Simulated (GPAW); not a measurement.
Records of electronic-structure calculations.

```xyz
4
Lattice="4.011 0.000 0.000 -2.005 3.473 0.000 0.000 0.000 6.631" Properties=species:S:1:pos:R:3 pbc="T T T" subject="ZnCdS2 (P3m1): G0W0 with GPAW, start to end" method="DFT, LDA, plane waves, PAW (and 1 further level or step)" program="GPAW 26.7.0" settings_of_one_run="cutoff 600 eV, GPAW PAW setups 1.2.1 data release, 3×3×2 k-mesh, nbands 219" cost="3 runs, 83 s in all on 4 MPI ranks of Arm Neoverse V1, shared host (the runs of this entry)" notes="The cell and positions are those that the Materials Project relaxed with its own functionals (PBE, PBE+U or r2SCAN), kept fixed. Limits: no spin-orbit coupling. Bands and cutoff are finite, so the gap is not at the basis limit. The miss can reach some tenths of an eV and take either sign; the mesh is an error of its own. The 3×3×2 mesh is coarse for this cell, which bears on the long-range parts of exchange and screening." lda_gap="1.03 eV, direct" g0w0_gap_on_the_mesh="2.15 eV" gw_settings="3×3×2 mesh, 97 bands, screening to 60 eV, Godby-Needs plasmon pole" known_limits="not at the basis limit; no spin-orbit coupling; coarse k mesh"
Zn    0.000    0.000    6.629
Cd    0.000    2.316    3.353
S     0.000    2.316    5.915
S     0.000    0.000    2.351
```

[Paths, hosts, dates, memory and timing lines, banners, echoed tables and standing remarks are left out of the program output.]

[Logs are printed without paths, hosts, clocks, repeated set-up lines and the standing remarks that a program may print on its own settings, such as how far it seeks lower states.]

[Runs of the session that timed out or met a known fault of the program may be left out.]

[Hosts, paths, dates, database ids (printed as entryN), source tags and the programs' standing remarks are cut or masked in the printed files.]
